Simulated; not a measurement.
# Charge state +1 of Be_Si in SiO2 (P3_121), part 2 of 2

How does the lattice of SiO2 (P3_121) respond to Be_Si at charge +1, and which states lie at the filling edge? The model is a cell of 72 host atoms with 1 Si taken out and 1 Be put in.

Plane-wave PAW DFT, r2SCAN; relaxation and single points of a defect supercell at fixed charge in a uniform background.

So far: Starting point; Relaxation, r2SCAN.

### Step 3. Levels and charges at this geometry

Level of this step: plane-wave PAW DFT, r2SCAN; single point of a charged defect supercell on the structure relaxed with r2SCAN; PAW set soft_1.

The relaxed structure is kept and the sampling changed to a 2×2×2 shifted mesh. This run also reports how far each state near the gap is spread, and the spin density at the nuclei.

The sampling is now a 2×2×2 shifted mesh.

Input file qp1_M3.point/input.yaml:

```yaml
crystal:
  checkpoint: "../qp1_M3.relax.run"
  host: checkpoint
total_charge: 1
basis:
  ecutwfc: 500
  xc_grid: 2
hamiltonian:
  xc: r2scan
  pseudopotentials: { kind: paw, paw: { folder: soft_1 } }
kpoints:
  mp_grid: { grid: [2, 2, 2], shift: [0.5, 0.5, 0.5] }
magnetization:
  spin_polarized: true
  initial_magnetization: 3
  spin_locking: { lock_magnetization: hard }
scf:
  occupations: { method: fermi_dirac, width: 0.01 }
  max_iter: 100
output:
  forces: true
  eigenvalues: true
  charged_corrections:
    epsilon: [2.49, 2.49, 2.52]
    static_epsilon: [4.64, 4.64, 4.86]
    defect_position: [0.265514, 0.265514, 0.5]
  eigenstates: { localisation: true }
  populations: true
  efg: {}
  band_densities: [{ bands: [v1, v1] }, { bands: [c1, c1] }]
  write_density: true
  write_potential: true
  volumetric_format: npy
checkpoint:
  read: "../qp1_M3.relax.run"
  write: "../qp1_M3.point.run"
  compress: false
  write_wavefunctions: false
  write_every: 100000
```

On the command line:

```
$ dft run input.yaml --threads 4 --pin off --max-ram 15073MiB --backend cpu --events-out ev --progress --plain --runs-dir out
```

Numbers of over 12 decimals in the logs are rounded to 6 here.

What it wrote:

```text
[...]
crystal.checkpoint: the structure is that of <dir>, a `relax` run, at its step 11: its result, under r2scan at a charge of 1 e; 72 atoms read, 0 with a starting moment; crystal.structure_sha256 for this input is
[...]
Crystal: 72 atoms, lattice volume = 908.797 Å³
Basis set: ecut = 500 eV, 23025 PW (Γ), exchange–correlation on 144×144×160 points (8 copies of the dense FFT grid, shifted against one another)
Bands: 264, of which v1, the nominal top of the filled ones, is band 191 counted from 1 (190 counted from 0)
Symmetry: 1 space group operations
[...]
k-points: 4 of 8 (time reversal used)
[...]
Stability of the state it starts from, as read at its close in the collinear treatment: not read, because the mixer in use, unlike msr1, does not test its closes by its own steps (another_mixer); its run was given moments
Starting moments: Σ|m| = 3 μB on 72 of 72 sites; this step starts from the density that it was given
[...]
SCF iter  12: F=-42172.151480 eV  HF=-42172.151480 eV  |F-HF|=1.31e-10  |Δ(HF+E_count)|=   6.93e-8  Δρ=2.03e-6 (↑1.20e-6 ↓2.03e-6)  dr2=5.25e-8  dr2_τ=7.43e-10  dr2_m=3.44e-9  M=3.000 μB ∫|m|=3.350 μB  ethr=2.62e-11  ⟨swp⟩=9.6  Hψ=14565  notcnv=0
SCF 1 converged in 12 iterations: F = -42172.151480 eV  dr2 = 5.25e-8
[...]
this state was not tested for a lower state beside it, because the mixer in use, unlike msr1, does not test its closes by its own steps (another_mixer; see scf.mixing.algorithm and scf.lower_state_search)
SCF converged after 12 iterations
Magnetization: 3.0000 μB (192.0000 up, 189.0000 down)
Absolute magnetization: 3.3495 μB (∫|ρ↑−ρ↓|, with the PAW one-centre terms)
[...]
Per-site moments (μB) at R_I (Å): [(-0.00013497, 0.664594), (-0.00353098, 0.662811), (-0.000149588, 0.663968), [... 69 left out ...]
Free energy (F): -42172.151480 eV
[...]
Internal energy: -42172.151480 eV  (E = F + TS)
E sigma→0 (E₀):  -42172.151480 eV
Entropy (-TS):   -0.000000 eV (-0.000 meV/atom)
Fermi energy:    2.036686 (↑ 5.387746, ↓ 2.035733) eV
[...]
--- Forces (eV/Å), atoms counted from 1 ---
  atom   1  Si     0.00717350    -0.00623080    -0.01031949
  atom   2  Si    -0.00489600    -0.00110800     0.01171643
  [... 1 atom left out ...]
  atom   4  O      0.00600410    -0.00625097    -0.00619081
  [... 3 atoms left out ...]
  atom   8  O     -0.00514514     0.00865029     0.00654324
  atom   9  O      0.00583451    -0.00070474    -0.00100534
  atom  10  Be    -0.00729403     0.00009244     0.00501328
  [... 1 atom left out ...]
  atom  12  Si    -0.00581611    -0.00616756     0.01412190
  [... 1 atom left out ...]
  atom  14  O     -0.01287636     0.01674661     0.01576416
  [... 1 atom left out ...]
  atom  16  O      0.00375189    -0.02154874    -0.00978882
  [... 13 atoms left out ...]
  atom  30  Si    -0.01024774     0.00151078    -0.00093798
  [... 7 atoms left out ...]
  atom  38  Si     0.02568141    -0.01440765    -0.01658657
  [... 34 atoms left out ...]
  max |Σ_I F_I| component: 1.59e-3 eV/Å
--- PAW observables at the nuclei: V_zz in 10²¹ V/m², potentials from the cell's mean, atoms counted from 1 ---
  [... 2 lines on atoms farther from the defect left out ...]
  atom   2  Si V_zz =    +1.386814   η = 0.3204   by run symmetry: allowed
            electrostatic potential = -1353.855959 V   contact ρ = 12845.274498 e/Å³   contact ρ_s (e/Å³): all electrons -0.238585, valence -0.231331
  [... 2 lines on atoms farther from the defect left out ...]
  atom   4  O  V_zz =    +7.158467   η = 0.8536   by run symmetry: allowed
[...]
atom   8  O  V_zz =    +8.811537   η = 0.1800   by run symmetry: allowed
[...]
atom   9  O  V_zz =   +14.509276   η = 0.7401   by run symmetry: allowed
[...]
atom  10  Be V_zz =    -0.092350   η = 0.9531   by run symmetry: allowed
[...]
atom  12  Si V_zz =    +1.289788   η = 0.3569   by run symmetry: allowed
[...]
atom  14  O  V_zz =   +15.392373   η = 0.7247   by run symmetry: allowed
[...]
atom  16  O  V_zz =    +5.051091   η = 0.8260   by run symmetry: allowed
[...]
atom  30  Si V_zz =    +1.621086   η = 0.8541   by run symmetry: allowed
[...]
atom  38  Si V_zz =    +1.450057   η = 0.9751   by run symmetry: allowed
[...]
F Makov-Payne    = n/a  (the rows are of the electrons' constant alone; dft place-levels tells what screens the charge)
[...]
--- Band table (eV; the first three rows and the last of 8) ---
[...]
[... further k-points left out ...]
--- Löwdin populations: 72 sites ---
  site symbol       q [e]    m [muB]
     0     Si      2.1916    -0.0011
     1     Si      2.1951    -0.0261
  [... 1 atom left out ...]
     3      O      6.7213     0.5743
  [... 3 atoms left out ...]
     7      O      6.7745     0.0195
     8      O      6.6490     0.6792
     9     Be      0.3719    -0.0152
  [... 1 atom left out ...]
    11     Si      2.1954    -0.0247
  [... 1 atom left out ...]
    13      O      6.6355     0.6985
  [... 1 atom left out ...]
    15      O      6.7377     0.5510
  [... 13 atoms left out ...]
    29     Si      2.1932    -0.0291
  [... 7 atoms left out ...]
    37     Si      2.1936    -0.0283
  [... 34 atoms left out ...]
  spilling = 0.013533 (of n_electrons = 381.000000)
--- Band densities, each state counted as filled ---
  window                                       electrons  max residual (eV)  cut levels
  bands: [v1, v1]                    1.000000 + 1.000000             8.1e-5           0
  bands: [c1, c1]                    1.000000 + 1.000000             6.0e-5           0
```

Wall time 5.2 min (4 threads of Arm Neoverse V1, shared host); peak memory 6.2 GiB.

Under r2SCAN at a 2×2×2 shifted mesh the largest force component on this structure is 0.03 eV/Å.

States next to the filling edge at the first k-point, on the run's own zero (eigenstates.tsv). The participation number counts the atoms that a state is spread over, of 72; bands count from 0.

```tsv
spin	band	energy (eV)	occupation	participation	largest share on	share
down	183	1.703	1.00	36.5	O59	0.05
down	184	1.744	1.00	29.6	O31	0.07
down	185	1.750	1.00	34.8	O61	0.06
down	186	1.795	1.00	28.6	O7	0.07
down	187	1.835	1.00	35.5	O68	0.06
down	188	1.857	1.00	25.9	O70	0.09
down	189	2.212	0.00	5.3	O4	0.32
down	190	2.453	0.00	4.2	O14	0.45
down	191	2.483	0.00	4.6	O9	0.41
down	192	9.381	0.00	66.6	O43	0.02
down	193	10.041	0.00	55.0	O40	0.03
up	186	1.675	1.00	31.4	O59	0.07
up	187	1.726	1.00	31.8	O23	0.06
up	188	1.741	1.00	29.1	O36	0.07
up	189	1.789	1.00	30.5	O18	0.08
up	190	1.813	1.00	32.6	O68	0.07
up	191	1.844	1.00	22.6	O70	0.10
up	192	9.353	0.00	66.9	O43	0.02
up	193	10.013	0.00	54.8	O40	0.03
up	194	10.109	0.00	54.0	O13	0.04
up	195	10.268	0.00	63.9	O67	0.02
up	196	10.750	0.00	58.0	O34	0.03
```

Under r2SCAN at the first k-point of a 2×2×2 shifted mesh, the highest filled state is spin down, spread over 26 of 72 atoms, and the lowest empty one, 0.36 eV above it, is spin down, spread over 5 of 72 atoms.

Löwdin populations of the atoms near the centre, and their excess over far atoms of the same element, which can also hold differences between inequivalent host sites (the log counts sites from 0):

```tsv
atom	distance from the centre (Å)	electrons	excess
Be10	0.07	0.372	-
O16	1.53	6.738	-0.047
O4	1.55	6.721	-0.064
O9	1.63	6.649	-0.136
O14	1.65	6.636	-0.149
Si12	3.07	2.195	0.004
Si2	3.09	2.195	0.004
Si38	3.10	2.194	0.003
```

The largest moments in the atoms' spheres: O14 0.51, O9 0.50, O4 0.42, O16 0.41, O42 0.07, O35 0.07 μB.

Isotropic hyperfine couplings from the contact spin densities (Fermi contact term with core polarisation, no dipolar part), the largest:

```tsv
atom	isotope	distance from the centre (Å)	contact spin density (e/Å³)	A (MHz)
O14	17O	1.65	0.669	-20.0
O9	17O	1.63	0.654	-19.6
O4	17O	1.55	0.513	-15.4
O16	17O	1.53	0.500	-15.0
Si30	29Si	3.12	-0.256	11.2
Si38	29Si	3.10	-0.251	11.0
Si2	29Si	3.09	-0.239	10.5
Si12	29Si	3.07	-0.228	10.0
Be10	9Be	0.07	-0.140	4.3
O42	17O	3.97	0.133	-4.0
```

Spin density in the ac plane at fractional y = 0.266, through the centre, with atoms of Si and O and Be within 0.45 Å of it.

Ten even steps from '0' (-0.13 × 1e-1 e/Å³) to '9' (8.00 × 1e-1 e/Å³), each cell a mean:
```
0000000000000000000000000000
0000000000000000000000000000
0000000000000000000000000000
0000000000000000000000000000
0000000000000000000000000000
0000000000000000000000000000
0000000000000000000000000000
0000000000000000000000000000
0000000000000000000000000000
0000000000000000000000000000
0000000000000000000000000000
0000000000011000000000000000
0000000000189200000000000000
0001310000056100000000000000
0001541000000000000000000000
0000220000000000000000000000
0000000000000000000000000000
0000000000000000000000000000
0000000000000000000000000000
0000000000000000000000000000
0000000000000000000000000000
0000000000000000000000000000
0000000000000000000000000000
0000000000000000000000000000
```
Columns run along a (9.8 Å), rows up along c (10.8 Å). Atoms in or near the plane, at fractional coordinates: Si at (0.26, 0.00), Si at (0.00, 0.33), O at (0.14, 0.40), O at (0.43, 0.44), Be at (0.27, 0.50), Si at (0.00, 0.84), O at (0.43, 0.94), Si at (0.76, 0.00), Si at (0.50, 0.33), O at (0.92, 0.44), Si at (0.76, 0.50), Si at (0.50, 0.83), O at (0.93, 0.94).

Valence density in the ac plane at fractional y = 0.266, through the centre, with atoms of Si and O and Be within 0.45 Å of it. It is the smooth field of the valence electrons, not physical close to the nuclei.

Ten steps, logarithmic in the rise over the least value, from '0' (0.0 e/Å³) to '9' (5.2 e/Å³), each cell a mean:
```
4223454336899742235543468997
5346776446899853467764468998
4457886434677644578864346776
3346664311344433466642113444
4444332100123344443321001233
5542110000013455421100000134
5542100000012455421000000124
4321000110001233210011110013
1110012222100111101123321001
0000012332100000001234431100
0000123333221100012333333221
2111233223455421123332345654
3234554335788642235543468986
4357886435899753457754468997
4468986323677644567753346776
2356664211345433456542123444
4443321000123344433210001233
5543100000013455431000000134
5542100000012455421000000124
3331001111001344310011110012
1110112322100111101123221001
0000123443110000001234431100
0001233333322100012333333321
2111233234565421112332345664
```
Columns run along a (9.8 Å), rows up along c (10.8 Å). Atoms in or near the plane, at fractional coordinates: Si at (0.26, 0.00), Si at (0.00, 0.33), O at (0.14, 0.40), O at (0.43, 0.44), Be at (0.27, 0.50), Si at (0.00, 0.84), O at (0.43, 0.94), Si at (0.76, 0.00), Si at (0.50, 0.33), O at (0.92, 0.44), Si at (0.76, 0.50), Si at (0.50, 0.83), O at (0.93, 0.94).

Electrostatic potential energy in the ac plane at fractional y = 0.266, through the centre, with atoms of Si and O and Be within 0.45 Å of it. With pseudopotentials it is smooth inside the atoms' cores, unlike the true potential.

Values in eV, 13 rows by 16 columns, each cell a mean:
```
  4   5  -2 -18 -22 -17 -30 -20   3   5  -3 -18 -22 -17 -30 -21
-25 -13 -15  -5   5   5  -7 -22 -24 -14 -15  -5   5   5  -7 -22
-25 -12   5   9  10   9   3 -18 -24 -14   5   9  10   9   3 -18
  1   5   8   9  10   9   8   5   2   5   8  10  10   9   8   5
  9   9   9   9   8   9  10  10   9   9   9   8   7   8   9  10
 10   9   8   1  -7   2   8  10  10   8   4 -11 -18  -6   7  10
  8   8   4 -12 -30 -11 -12  -4   8   7   0 -25 -19 -21 -14  -2
-11  -5 -24 -12   0   0 -24 -21  -9  -1 -11  -8  -8  -5 -25 -21
-25 -18  -5   4   9   8   2 -23 -28 -19   0   6   8   8   1 -26
-14  -1   7   9  10   9   6  -5 -15  -3   7   9  10   9   5  -6
  7   8   9   9   9   9   9   8   7   8   9   9   9   9   9   8
 10   9   7   3   0   4   8  10  10   9   7   3  -1   4   8  10
 10   8   2 -21 -21 -17   2   8  10   8   2 -22 -20 -18   1   7
```
Columns run along a (9.8 Å; values clipped at the 3rd and 97th percentile), rows up along c (10.8 Å). Atoms in or near the plane, at fractional coordinates: Si at (0.26, 0.00), Si at (0.00, 0.33), O at (0.14, 0.40), O at (0.43, 0.44), Be at (0.27, 0.50), Si at (0.00, 0.84), O at (0.43, 0.94), Si at (0.76, 0.00), Si at (0.50, 0.33), O at (0.92, 0.44), Si at (0.76, 0.50), Si at (0.50, 0.83), O at (0.93, 0.94).

From the caveats of place-levels on the r2SCAN run of this state at a 2×2×2 shifted mesh, each cut to its opening words:

- charge +1 (3 μB): its displacements don't fall off away from the defect: farther atoms stand 0.026 Å off the host's places
- charge +1 (3 μB): flagged: stability check not made

### Step 4. Results

- charge: +1
- total moment: 3.00 μB, locked in the input
- energy gained in the first finished relaxation of this state as set up: 3.33 eV, from the randomly displaced start
- largest displacement from the ideal sites: 0.16 Å
- neighbours of Be10: O 1.57, O 1.58, O 1.60, O 1.60, Si 3.09, Si 3.09, Si 3.11, Si 3.11 Å
- correction by place-levels, image charge and alignment (r2SCAN): 0.19 eV
- move of Be10 off its site: 0.07 Å
- highest filled state at the first k-point: spin down, spread over 26 of 72 atoms
- lowest empty state at the first k-point: 0.36 eV above it, spin down, spread over 5 of 72 atoms
- largest moment in an atom's sphere: 0.51 μB on O14; 1 other comes within a tenth of that
- largest contact hyperfine coupling: -20 MHz (17O, O14)

What this shows: At charge +1 the cell relaxes by 3.33 eV from its start (a figure that depends in part on that start) in its first finished relaxation; after the last one (r2SCAN) atoms stand up to 0.16 Å from the ideal sites; at the first k-point the highest filled state is spread over 26 of 72 atoms and the lowest empty one lies 0.36 eV above it. place-levels (r2SCAN) holds charge +1 at 3 μB (lowest) and 1 μB (0.10 eV over the lowest), and puts (+1/0) at 0.07 eV above the valence top, with a gap of 6.60 eV. The energy fell by 3.333 eV from the randomly displaced start; against the sites as typed, O16 ends farthest off, by 0.16 Å, once the mean shift is taken out. Against a neutral run at the same places, place-levels reads the difference in charge as narrow (1.72 Å where it is widest against the cell, wide from 1.88 Å); the carrier so read can be that of either run. What this leaves open: r2SCAN makes the gap too small and tends to spread out bound carriers.

[Logs are printed without paths, hosts, clocks, repeated set-up lines and the standing remarks that a program may print on its own settings, such as how far it seeks lower states.]

[Hosts, paths, dates, database ids (printed as entryN), source tags and the programs' standing remarks are cut or masked in the printed files.]

[A defect's name tells the site on which it was built; relaxed atoms can leave that site.]

[For some hosts the program warned that the k-mesh of the response run may be too coarse for force constants and the static dielectric constant; such warnings are not shown here.]
